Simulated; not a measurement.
# Strain and the band edges of TiO2

Wanted: volume and shear deformation potentials of TiO2, with elastic constants from the same runs. The cell was relaxed beforehand at this level; its volume lies 1.2 % under that of the starting entry.

Method: DFT PBEsol, scalar-relativistic, plane waves, PAW; PAW set soft_1.

**1. Starting point**

Symmetry: I4/m, No. 87, tetragonal system. The conventional cell has a = 8.664 Å, b = 8.664 Å, c = 3.763 Å, α = 90.00°, β = 90.00°, γ = 90.00°. Nearest to Ti lie 6 O at 1.79 to 2.25 Å. Nearest to O lie 4 Ti at 1.94 to 2.25 Å. Nearest to O lie 2 Ti at 1.79 to 1.81 Å. Farther neighbours and most contacts between anions are not listed.

**2. Tighter thresholds**

The runs that follow take small differences, which need a base closer to rest than an ordinary relaxation gives.

Contents of input.yaml:

```yaml
crystal:
  lattice:
    - [-4.3318127756, 4.3318127756, 1.8812586819]
    - [4.3318127756, -4.3318127756, 1.8812586819]
    - [4.3318127756, 4.3318127756, -1.8812586819]
  atoms:
    - { symbol: Ti, position: [0.2921977371, 0.0027693953, 0.2949671325] }
    - { symbol: Ti, position: [0.0027693953, 0.7078022629, 0.7105716582] }
    - { symbol: Ti, position: [0.9972306047, 0.2921977371, 0.2894283418] }
    - { symbol: Ti, position: [0.7078022629, 0.9972306047, 0.7050328675] }
    - { symbol: O, position: [0.499030545, 0.1510401594, 0.6500707044] }
    - { symbol: O, position: [0.1614838997, 0.84017614, 0.0016600397] }
    - { symbol: O, position: [0.1510401594, 0.500969455, 0.6520096144] }
    - { symbol: O, position: [0.15982386, 0.1614838997, 0.3213077596] }
    - { symbol: O, position: [0.84017614, 0.8385161003, 0.6786922404] }
    - { symbol: O, position: [0.8489598406, 0.499030545, 0.3479903856] }
    - { symbol: O, position: [0.8385161003, 0.15982386, 0.9983399603] }
    - { symbol: O, position: [0.500969455, 0.8489598406, 0.3499292956] }
kpoints:
  mp_grid: { grid: [8, 8, 8] }
hamiltonian:
  xc: pbesol
  pseudopotentials: { kind: paw, paw: { folder: soft_1 }, xc_functional: pbe }
scf:
  occupations: { method: fixed }
output:
  forces: true
  stress: true
  eigenvalues: true
basis:
  ecutwfc: 600.0
relax:
  adjacent_minimum: "off"
  f_tol: 0.001
  max_steps: 60
  cell: { stress_tol: 0.01 }
```

Run with:

```
$ dft run input.yaml --threads 4 --pin off --max-ram 10240MiB --backend cpu --events-out ev --progress --plain --runs-dir out
```

Numbers of over 12 decimals in the logs are rounded to 6 here.

The program printed:

```text
Engine: dft, aarch64-unknown-linux-gnu
Pseudopotentials: kind: paw
Pseudopotential: Ti, paw, valence charge 12, recommended cutoff 420 eV (normal), soft_1/Ti.paw
Pseudopotential: O, paw, valence charge 6, recommended cutoff 420 eV (normal), soft_1/O.paw
Functional definition: PBEsol
  exchange = pbesol_x
  correlation = pbesol_c
Crystal: 12 atoms, lattice volume = 141.204 Å³
[...]
- { symbol: O, position: [0.498119, 0.151097, 0.649217] }
    - { symbol: O, position: [0.162208, 0.840948, 0.00315635] }
    - { symbol: O, position: [0.151097, 0.501881, 0.652978] }
    - { symbol: O, position: [0.159052, 0.162208, 0.321260] }
    - { symbol: O, position: [0.840948, 0.837792, 0.678740] }
    - { symbol: O, position: [0.848903, 0.498119, 0.347022] }
    - { symbol: O, position: [0.837792, 0.159052, 0.996844] }
    - { symbol: O, position: [0.501881, 0.848903, 0.350783] }
[key lines of the parts left out:]
SCF converged after 5 iterations
Free energy (F): -14399.043749 eV
Fermi energy:    6.777681 eV
P = ⅓ Tr σ = 0.0044 GPa (0.044 kbar)
```

Elapsed: 5.5 min, on 4 threads of Arm Neoverse V1, shared host; peak memory 1.2 GiB.

The steps of the relaxation:

```tsv
step	energy less that of the first step (eV)	largest force component (eV/Å)	pressure (GPa)	volume (Å³)
1	0.0000	0.0013	0.00	141.20
2	0.0000	0.0014	0.00	141.20
3	0.0000	0.0015	0.00	141.20
4	0.0000	0.0015	0.00	141.20
5	0.0000	0.0020	0.00	141.20
6	0.0000	0.0074	0.01	141.20
7	0.0000	0.0116	-0.06	141.26
8	-0.0001	0.0023	0.01	141.21
9	-0.0001	0.0020	-0.01	141.23
10	-0.0001	0.0071	0.04	141.20
11	-0.0001	0.0002	0.00	141.22
12	-0.0001	0.0009	-0.01	141.22
13	-0.0001	0.0005	0.00	141.22
14*	-0.0001	0.0005	0.00	141.22
```

Relaxation steps marked * repeat the geometry before them on a plane-wave basis chosen anew for their cell, so energy and pressure can jump there. Relaxation steps 7, 10 were tried and not accepted.

Forces are held to the 8 operations that the run works with; a distortion that breaks them can't arise in this run.

```tsv
conventional cell, symmetrised	before	after	change
a (Å)	8.664	8.665	+0.0 %
b (Å)	8.664	8.665	+0.0 %
c (Å)	3.763	3.761	-0.0 %
volume (Å³/atom)	11.77	11.77	+0.0 %
```

The atoms that moved most (Å, as changes of fractional coordinates times the final cell):

```tsv
atom	dx	dy	dz	length
Ti4	-0.022	0.000	0.000	0.022
Ti1	0.022	0.000	0.000	0.022
Ti2	0.000	0.022	0.000	0.022
Ti3	0.000	-0.022	0.000	0.022
O11	-0.007	-0.006	0.000	0.009
O9	-0.006	0.007	0.000	0.009
O6	0.007	0.006	0.000	0.009
O8	0.006	-0.007	0.000	0.009
```

Final coordinates:

```cif
data_structure
_symmetry_space_group_name_H-M 'P 1'
_symmetry_Int_Tables_number 1
_cell_length_a 6.4094
_cell_length_b 6.4094
_cell_length_c 6.4094
_cell_angle_alpha 94.939
_cell_angle_beta 94.939
_cell_angle_gamma 145.873
_cell_volume 141.22
loop_
_atom_site_label
_atom_site_type_symbol
_atom_site_fract_x
_atom_site_fract_y
_atom_site_fract_z
_atom_site_occupancy
Ti1 Ti 0.29217 0.00528 0.29745 1
Ti2 Ti 0.00528 0.70783 0.71311 1
Ti3 Ti 0.99472 0.29217 0.28689 1
Ti4 Ti 0.70783 0.99472 0.70255 1
O5 O 0.49812 0.15110 0.64922 1
O6 O 0.16221 0.84095 0.00316 1
O7 O 0.15110 0.50188 0.65298 1
O8 O 0.15905 0.16221 0.32126 1
O9 O 0.84095 0.83779 0.67874 1
O10 O 0.84890 0.49812 0.34702 1
O11 O 0.83779 0.15905 0.99684 1
O12 O 0.50188 0.84890 0.35078 1
```

This step gave:

| Quantity | Value |
| --- | --- |
| free energy | -14399.0437 eV |
| pressure | 0.004434 GPa |
| energy per atom | -1199.9203 eV |
| volume per atom | 11.77 Å³/atom |
| VBM k | -0.5, -0.5, -0.5 |
| CBM k | 0, 0, 0 |
| gap on the ground-state mesh | 1.639 eV |
| direct gap on the ground-state mesh | 2.349 eV |

**3. Effective masses**

Central differences along 13 directions give the curvature at each extremum. Two step lengths are used, which the caption names.

Contents of input.yaml:

```yaml
crystal:
  lattice:
    - [-4.3326415323, 4.3326415323, 1.8807270685]
    - [4.3326415323, -4.3326415323, 1.8807270685]
    - [4.3326415323, 4.3326415323, -1.8807270685]
  atoms:
    - { symbol: Ti, position: [0.2921704594, 0.005280924, 0.2974513835] }
    - { symbol: Ti, position: [0.005280924, 0.7078295406, 0.7131104646] }
    - { symbol: Ti, position: [0.994719076, 0.2921704594, 0.2868895354] }
    - { symbol: Ti, position: [0.7078295406, 0.994719076, 0.7025486165] }
    - { symbol: O, position: [0.4981192655, 0.151097424, 0.6492166895] }
    - { symbol: O, position: [0.1622081078, 0.8409482415, 0.0031563493] }
    - { symbol: O, position: [0.151097424, 0.5018807345, 0.6529781585] }
    - { symbol: O, position: [0.1590517585, 0.1622081078, 0.3212598664] }
    - { symbol: O, position: [0.8409482415, 0.8377918922, 0.6787401336] }
    - { symbol: O, position: [0.848902576, 0.4981192655, 0.3470218415] }
    - { symbol: O, position: [0.8377918922, 0.1590517585, 0.9968436507] }
    - { symbol: O, position: [0.5018807345, 0.848902576, 0.3507833105] }
kpoints:
  mp_grid: { grid: [8, 8, 8] }
hamiltonian:
  xc: pbesol
  pseudopotentials: { kind: paw, paw: { folder: soft_1 }, xc_functional: pbe }
scf:
  occupations: { method: gaussian, width: 0.01 }
  n_extra_bands: 18
output:
  eigenvalues: true
  eigenstates:
    kpoints:
      - [0.0, 0.0, 0.0]
      - [-0.005516491, 0.005516491, 0.005516491]
      - [0.005516491, -0.005516491, 0.005516491]
      - [0.002394616, 0.002394616, -0.002394616]
      - [0.0, 0.0, 0.007801496]
      - [-0.007801496, 0.007801496, 0.0]
      - [-0.002207499, 0.005593997, 0.002207499]
      - [-0.005593997, 0.002207499, 0.005593997]
      [... 151 more points cut here ...]
basis:
  ecutwfc: 600.0
checkpoint:
  read: start.run
  write: ck
  compress: false
  write_wavefunctions: false
  write_every: 100000
```

The program printed:

```text
Warning: checkpoint.read: basis.xc_grid differs: saved 2, current 1 (points along each axis for each point of the dense box; where the key is left out runs that use forces, runs that use the stress, dielectric runs by a finite field, finite-displacement phonons, runs of phonons.displacement_patterns under a GGA or a meta-GGA, phonons by method: dfpt, dielectric runs by the response, runs on support functions, runs on [...]
[...]
--- Band table (eV; the first three rows and the last of 78) ---
  k-point 0: bands = [... 44 lower, 5.8393, 5.8441, 5.8441, 6.0682, 8.4171, 9.8549, 9.8549, 9.9280, ... 14 higher]
  k-point 1: bands = [... 44 lower, 5.7564, 5.8152, 5.8607, 6.1140, 8.4795, 9.8199, 9.8320, 9.8845, ... 14 higher]
  k-point 2: bands = [... 44 lower, 5.6213, 5.7933, 5.8681, 6.1401, 8.6534, 9.6954, 9.7080, 9.9656, ... 14 higher]
  k-point 77: bands = [... 44 lower, 5.5799, 5.6235, 5.6235, 6.7777, 9.6788, 9.6788, 9.7420, 9.9299, ... 14 higher]
[key lines of the parts left out:]
SCF converged after 2 iterations
Free energy (F): -14399.043884 eV
Fermi energy:    7.597370 eV
```

Run time: 47 s. Hardware: 4 threads; peak memory 1.4 GiB.

This step gave:

```yaml
free_energy: -14399.0439 eV
gap: 1.639 eV
least_direct_gap_at_the_extrema: 2.349 eV
```

Principal masses from central differences at 0.008 and 0.03 1/Å; none where several bands meet, where no mass tensor could be fitted or where the gap at the point is too small for a parabola. Band extrema:

```tsv
band	point	k1	k2	k3	valleys in the zone	degeneracy	E - E_VBM (eV)	direct gap there (eV)	m1 (m_e)	m2 (m_e)	m3 (m_e)	DOS mass of one valley (m_e)	conductivity mass (m_e)	non-parabolicity (1/eV)
conduction	Γ	0	0	0	1	1	1.639	2.349	0.392	0.986	0.986	0.725	0.655	-
valence	M	-0.5	-0.5	-0.5	1	1	0	2.901	0.919	0.919	3.95	1.49	1.24	-
valence	P	0.25	0.25	0.25	2	1	-0.1974	2.848	1.94	1.94	4.51	2.57	2.4	-
```

The refined gap is 1.639 eV, within a few meV of the value on the ground-state mesh.

**4. Strained cell: uniform, +0.5 %**

Uniform scaling of the cell gives the volume potentials and the stiffness against it.

The cell differs from the one that the last finished run ended in (a 6.409 → 6.441 Å, b 6.409 → 6.441 Å, c 6.409 → 6.441 Å).

Contents of input.yaml:

```yaml
crystal:
  lattice:
    - [-4.35430474, 4.35430474, 1.8901307039]
    - [4.35430474, -4.35430474, 1.8901307039]
    - [4.35430474, 4.35430474, -1.8901307039]
  atoms:
    - { symbol: Ti, position: [0.2921704594, 0.005280924, 0.2974513835] }
    - { symbol: Ti, position: [0.005280924, 0.7078295406, 0.7131104646] }
    - { symbol: Ti, position: [0.994719076, 0.2921704594, 0.2868895354] }
    - { symbol: Ti, position: [0.7078295406, 0.994719076, 0.7025486165] }
    - { symbol: O, position: [0.4981192655, 0.151097424, 0.6492166895] }
    - { symbol: O, position: [0.1622081078, 0.8409482415, 0.0031563493] }
    - { symbol: O, position: [0.151097424, 0.5018807345, 0.6529781585] }
    - { symbol: O, position: [0.1590517585, 0.1622081078, 0.3212598664] }
    - { symbol: O, position: [0.8409482415, 0.8377918922, 0.6787401336] }
    - { symbol: O, position: [0.848902576, 0.4981192655, 0.3470218415] }
    - { symbol: O, position: [0.8377918922, 0.1590517585, 0.9968436507] }
    - { symbol: O, position: [0.5018807345, 0.848902576, 0.3507833105] }
kpoints:
  mp_grid: { grid: [6, 6, 6] }
hamiltonian:
  xc: pbesol
  pseudopotentials: { kind: paw, paw: { folder: soft_1 }, xc_functional: pbe }
scf:
  occupations: { method: gaussian, width: 0.01 }
  n_extra_bands: 11
output:
  forces: true
  stress: true
  eigenvalues: true
  eigenstates: { kpoints: [[0.0, 0.0, 0.0], [0.5, 0.5, 0.5]] }
  write_potential: true
  volumetric_format: npy
basis:
  ecutwfc: 600.0
relax:
  adjacent_minimum: "off"
  f_tol: 0.002
  max_steps: 30
```

The program printed:

```text
[...]
- { symbol: O, position: [0.496897, 0.151283, 0.648180] }
    - { symbol: O, position: [0.161875, 0.841593, 0.0034686] }
    - { symbol: O, position: [0.151283, 0.503103, 0.654386] }
    - { symbol: O, position: [0.158407, 0.161875, 0.320282] }
    - { symbol: O, position: [0.841593, 0.838125, 0.679718] }
    - { symbol: O, position: [0.848717, 0.496897, 0.345614] }
    - { symbol: O, position: [0.838125, 0.158407, 0.996531] }
    - { symbol: O, position: [0.503103, 0.848717, 0.351820] }
[key lines of the parts left out:]
SCF converged after 6 iterations
Free energy (F): -14399.025013 eV
Fermi energy:    7.414253 eV
P = ⅓ Tr σ = -2.8020 GPa (-28.020 kbar)
```

Elapsed: 66 s, on 4 threads; peak memory 0.93 GiB.

Relaxation path:

```tsv
step	energy less that of the first step (eV)	largest force component (eV/Å)
1	0.0000	0.1179
2	-0.0012	0.0401
3	-0.0014	0.0073
4	-0.0014	0.0058
5	-0.0016	0.0033
6	-0.0016	0.0013
```

Forces are held to the 8 operations that the run works with; a distortion that breaks them can't arise in this run.

The atoms that moved most (Å):

```tsv
atom	dx	dy	dz	length
Ti4	-0.012	0.003	0.000	0.013
Ti3	-0.003	-0.012	0.000	0.013
Ti1	0.012	-0.003	0.000	0.013
Ti2	0.003	0.012	0.000	0.013
O12	-0.002	0.011	0.000	0.011
O7	0.011	0.002	0.000	0.011
O5	0.002	-0.011	0.000	0.011
O10	-0.011	-0.002	0.000	0.011
```

The relaxed structure:

```
Ti O
1.0
    -4.35430    4.35430    1.89013
     4.35430   -4.35430    1.89013
     4.35430    4.35430   -1.89013
Ti O
4 8
Direct
  0.29180 0.00668 0.29848
  0.00668 0.70820 0.71488
  0.99332 0.29180 0.28512
  0.70820 0.99332 0.70152
  0.49690 0.15128 0.64818
  0.16188 0.84159 0.00347
  0.15128 0.50310 0.65439
  0.15841 0.16188 0.32028
  0.84159 0.83812 0.67972
  0.84872 0.49690 0.34561
  0.83812 0.15841 0.99653
  0.50310 0.84872 0.35182
```

From the run's Fermi level; bands 1 to 48 are filled. Levels at the listed points:

```tsv
k1	k2	k3	band 46 (eV)	band 47 (eV)	band 48 (eV)	band 49 (eV)	band 50 (eV)	band 51 (eV)
0	0	0	-1.737	-1.737	-1.523	0.8412	2.201	2.201
0.5	0.5	0.5	-1.945	-1.945	-0.8412	2.026	2.026	2.088
```

The pressure is -2.80 GPa.

**5. Strained cell: uniform, -0.5 %**

The opposite sign, so that central differences cancel the even orders.

The cell differs from the one that the last finished run ended in (a 6.441 → 6.377 Å, b 6.441 → 6.377 Å, c 6.441 → 6.377 Å).

input.yaml, as its differences from that of step 4:

```diff
@@ -2,5 +2,5 @@
   lattice:
-    - [-4.35430474, 4.35430474, 1.8901307039]
-    - [4.35430474, -4.35430474, 1.8901307039]
-    - [4.35430474, 4.35430474, -1.8901307039]
+    - [-4.3109783246, 4.3109783246, 1.8713234332]
+    - [4.3109783246, -4.3109783246, 1.8713234332]
+    - [4.3109783246, 4.3109783246, -1.8713234332]
   atoms:
```

The program printed:

```text
[...]
Crystal: 12 atoms, lattice volume = 139.111 Å³
Basis set: ecut = 600 eV, 4671 PW (Γ), exchange–correlation on 108×108×108 points (8 copies of the dense FFT grid, shifted against one another)
Bands: 59, of which v1, the nominal top of the filled ones, is band 48 counted from 1 (47 counted from 0)
Symmetry: 8 space group operations
[...]
- { symbol: O, position: [0.498608, 0.151027, 0.649635] }
    - { symbol: O, position: [0.162959, 0.840679, 0.00363789] }
    - { symbol: O, position: [0.151027, 0.501392, 0.652419] }
    - { symbol: O, position: [0.159321, 0.162959, 0.322280] }
    - { symbol: O, position: [0.840679, 0.837041, 0.677720] }
    - { symbol: O, position: [0.848973, 0.498608, 0.347581] }
    - { symbol: O, position: [0.837041, 0.159321, 0.996362] }
    - { symbol: O, position: [0.501392, 0.848973, 0.350365] }
[key lines of the parts left out:]
SCF converged after 6 iterations
Free energy (F): -14399.024109 eV
Fermi energy:    7.797750 eV
P = ⅓ Tr σ = 3.0443 GPa (30.443 kbar)
```

It took 52 s on 4 threads; peak memory 0.91 GiB.

Step by step:

```tsv
step	energy less that of the first step (eV)	largest force component (eV/Å)
1	0.0000	0.1228
2	-0.0012	0.0395
3	-0.0015	0.0061
4	-0.0015	0.0039
5	-0.0015	0.0006
```

The run keeps the 8 symmetry operations that it works with, so distortions that break them were not tested.

Final coordinates:

```cif
data_structure
_symmetry_space_group_name_H-M 'P 1'
_symmetry_Int_Tables_number 1
_cell_length_a 6.3774
_cell_length_b 6.3774
_cell_length_c 6.3774
_cell_angle_alpha 94.939
_cell_angle_beta 94.939
_cell_angle_gamma 145.873
_cell_volume 139.11
loop_
_atom_site_label
_atom_site_type_symbol
_atom_site_fract_x
_atom_site_fract_y
_atom_site_fract_z
_atom_site_occupancy
Ti1 Ti 0.29254 0.00545 0.29798 1
Ti2 Ti 0.00545 0.70746 0.71291 1
Ti3 Ti 0.99455 0.29254 0.28709 1
Ti4 Ti 0.70746 0.99455 0.70202 1
O5 O 0.49861 0.15103 0.64963 1
O6 O 0.16296 0.84068 0.00364 1
O7 O 0.15103 0.50139 0.65242 1
O8 O 0.15932 0.16296 0.32228 1
O9 O 0.84068 0.83704 0.67772 1
O10 O 0.84897 0.49861 0.34758 1
O11 O 0.83704 0.15932 0.99636 1
O12 O 0.50139 0.84897 0.35037 1
```

From the run's Fermi level; bands 1 to 48 are filled. Levels at the listed points:

```tsv
k1	k2	k3	band 46 (eV)	band 47 (eV)	band 48 (eV)	band 49 (eV)	band 50 (eV)	band 51 (eV)
0	0	0	-1.777	-1.777	-1.552	0.8154	2.302	2.302
0.5	0.5	0.5	-2.011	-2.011	-0.8154	2.122	2.122	2.198
```

The pressure is 3.04 GPa.

First to last step the energy falls by 0.001 eV; the largest move, 0.007 Å, is that of O6 and 3 other atoms alike.

**6. Strained cell: along x, +0.5 %**

A stretch along x gives the potentials and stresses for that axis.

The cell differs from the one that the last finished run ended in (a 6.377 → 6.424 Å, b 6.377 → 6.424 Å, c 6.377 → 6.424 Å, α 94.9 → 94.7°, β 94.9 → 95.2°).

input.yaml, as its differences from that of step 5:

```diff
@@ -2,5 +2,5 @@
   lattice:
-    - [-4.3109783246, 4.3109783246, 1.8713234332]
-    - [4.3109783246, -4.3109783246, 1.8713234332]
-    - [4.3109783246, 4.3109783246, -1.8713234332]
+    - [-4.35430474, 4.3326415323, 1.8807270685]
+    - [4.35430474, -4.3326415323, 1.8807270685]
+    - [4.35430474, 4.3326415323, -1.8807270685]
   atoms:
```

The program printed:

```text
[...]
Crystal: 12 atoms, lattice volume = 141.924 Å³
Basis set: ecut = 600 eV, 4743 PW (Γ), exchange–correlation on 108×108×108 points (8 copies of the dense FFT grid, shifted against one another)
Bands: 59, of which v1, the nominal top of the filled ones, is band 48 counted from 1 (47 counted from 0)
Symmetry: 4 space group operations
[...]
- { symbol: O, position: [0.497245, 0.150876, 0.648121] }
    - { symbol: O, position: [0.162327, 0.841569, 0.003896] }
    - { symbol: O, position: [0.151427, 0.502818, 0.654246] }
    - { symbol: O, position: [0.158372, 0.162282, 0.320654] }
    - { symbol: O, position: [0.841628, 0.837718, 0.679346] }
    - { symbol: O, position: [0.848573, 0.497182, 0.345754] }
    - { symbol: O, position: [0.837673, 0.158431, 0.996104] }
    - { symbol: O, position: [0.502755, 0.849124, 0.351879] }
[key lines of the parts left out:]
SCF converged after 7 iterations
Free energy (F): -14399.041369 eV
Fermi energy:    7.549175 eV
P = ⅓ Tr σ = -0.8814 GPa (-8.814 kbar)
```

Wall time 2 min (4 threads); peak memory 1.1 GiB.

Relaxation path:

```tsv
step	energy less that of the first step (eV)	largest force component (eV/Å)
1	0.0000	0.1162
2	-0.0009	0.0403
3	-0.0010	0.0057
4	-0.0010	0.0039
5	-0.0011	0.0007
6	-0.0011	0.0008
```

Forces are held to the 4 operations that the run works with; a distortion that breaks them can't arise in this run.

The atoms that moved most (Å):

```tsv
atom	dx	dy	dz	length
Ti3	-0.003	-0.014	0.000	0.014
Ti2	0.003	0.014	0.000	0.014
Ti1	0.013	-0.003	0.000	0.013
Ti4	-0.013	0.003	0.000	0.013
O7	0.008	0.003	0.000	0.009
O10	-0.008	-0.003	0.000	0.009
O12	0.002	0.008	0.000	0.008
O5	-0.002	-0.008	0.000	0.008
```

The relaxed structure:

```xyz
12
Lattice="-4.3543 4.3326 1.8807 4.3543 -4.3326 1.8807 4.3543 4.3326 -1.8807" Properties=species:S:1:pos:R:3 pbc="T T T"
Ti    0.0591    2.5287    0.0000
Ti    6.1669    0.0594    0.0000
Ti   -1.8126    4.2733    1.8807
Ti    4.2952    1.8040    1.8807
O     1.3139    4.3088    0.0000
O     2.9746   -2.9260    1.8807
O     4.3788    1.3122    0.0000
O     1.4133    1.3723    0.0000
O     2.9411    2.9603    1.8807
O    -0.0245    3.0205    1.8807
O     1.3797    7.2587    0.0000
O     3.0404    0.0239    1.8807
```

From the run's Fermi level; bands 1 to 48 are filled. Levels at the listed points:

```tsv
k1	k2	k3	band 46 (eV)	band 47 (eV)	band 48 (eV)	band 49 (eV)	band 50 (eV)	band 51 (eV)
0	0	0	-1.771	-1.756	-1.544	0.8445	2.232	2.239
0.5	0.5	0.5	-1.983	-1.962	-0.8445	2.051	2.054	2.118
```

[end of part 1 of 2]

[Launcher and loader lines and one remark on files are left out of these logs.]

[Logs are printed without paths, hosts, clocks, repeated set-up lines and the standing remarks that a program may print on its own settings, such as how far it seeks lower states.]

[Hosts, paths, dates, database ids (printed as entryN), source tags and the programs' standing remarks are cut or masked in the printed files.]
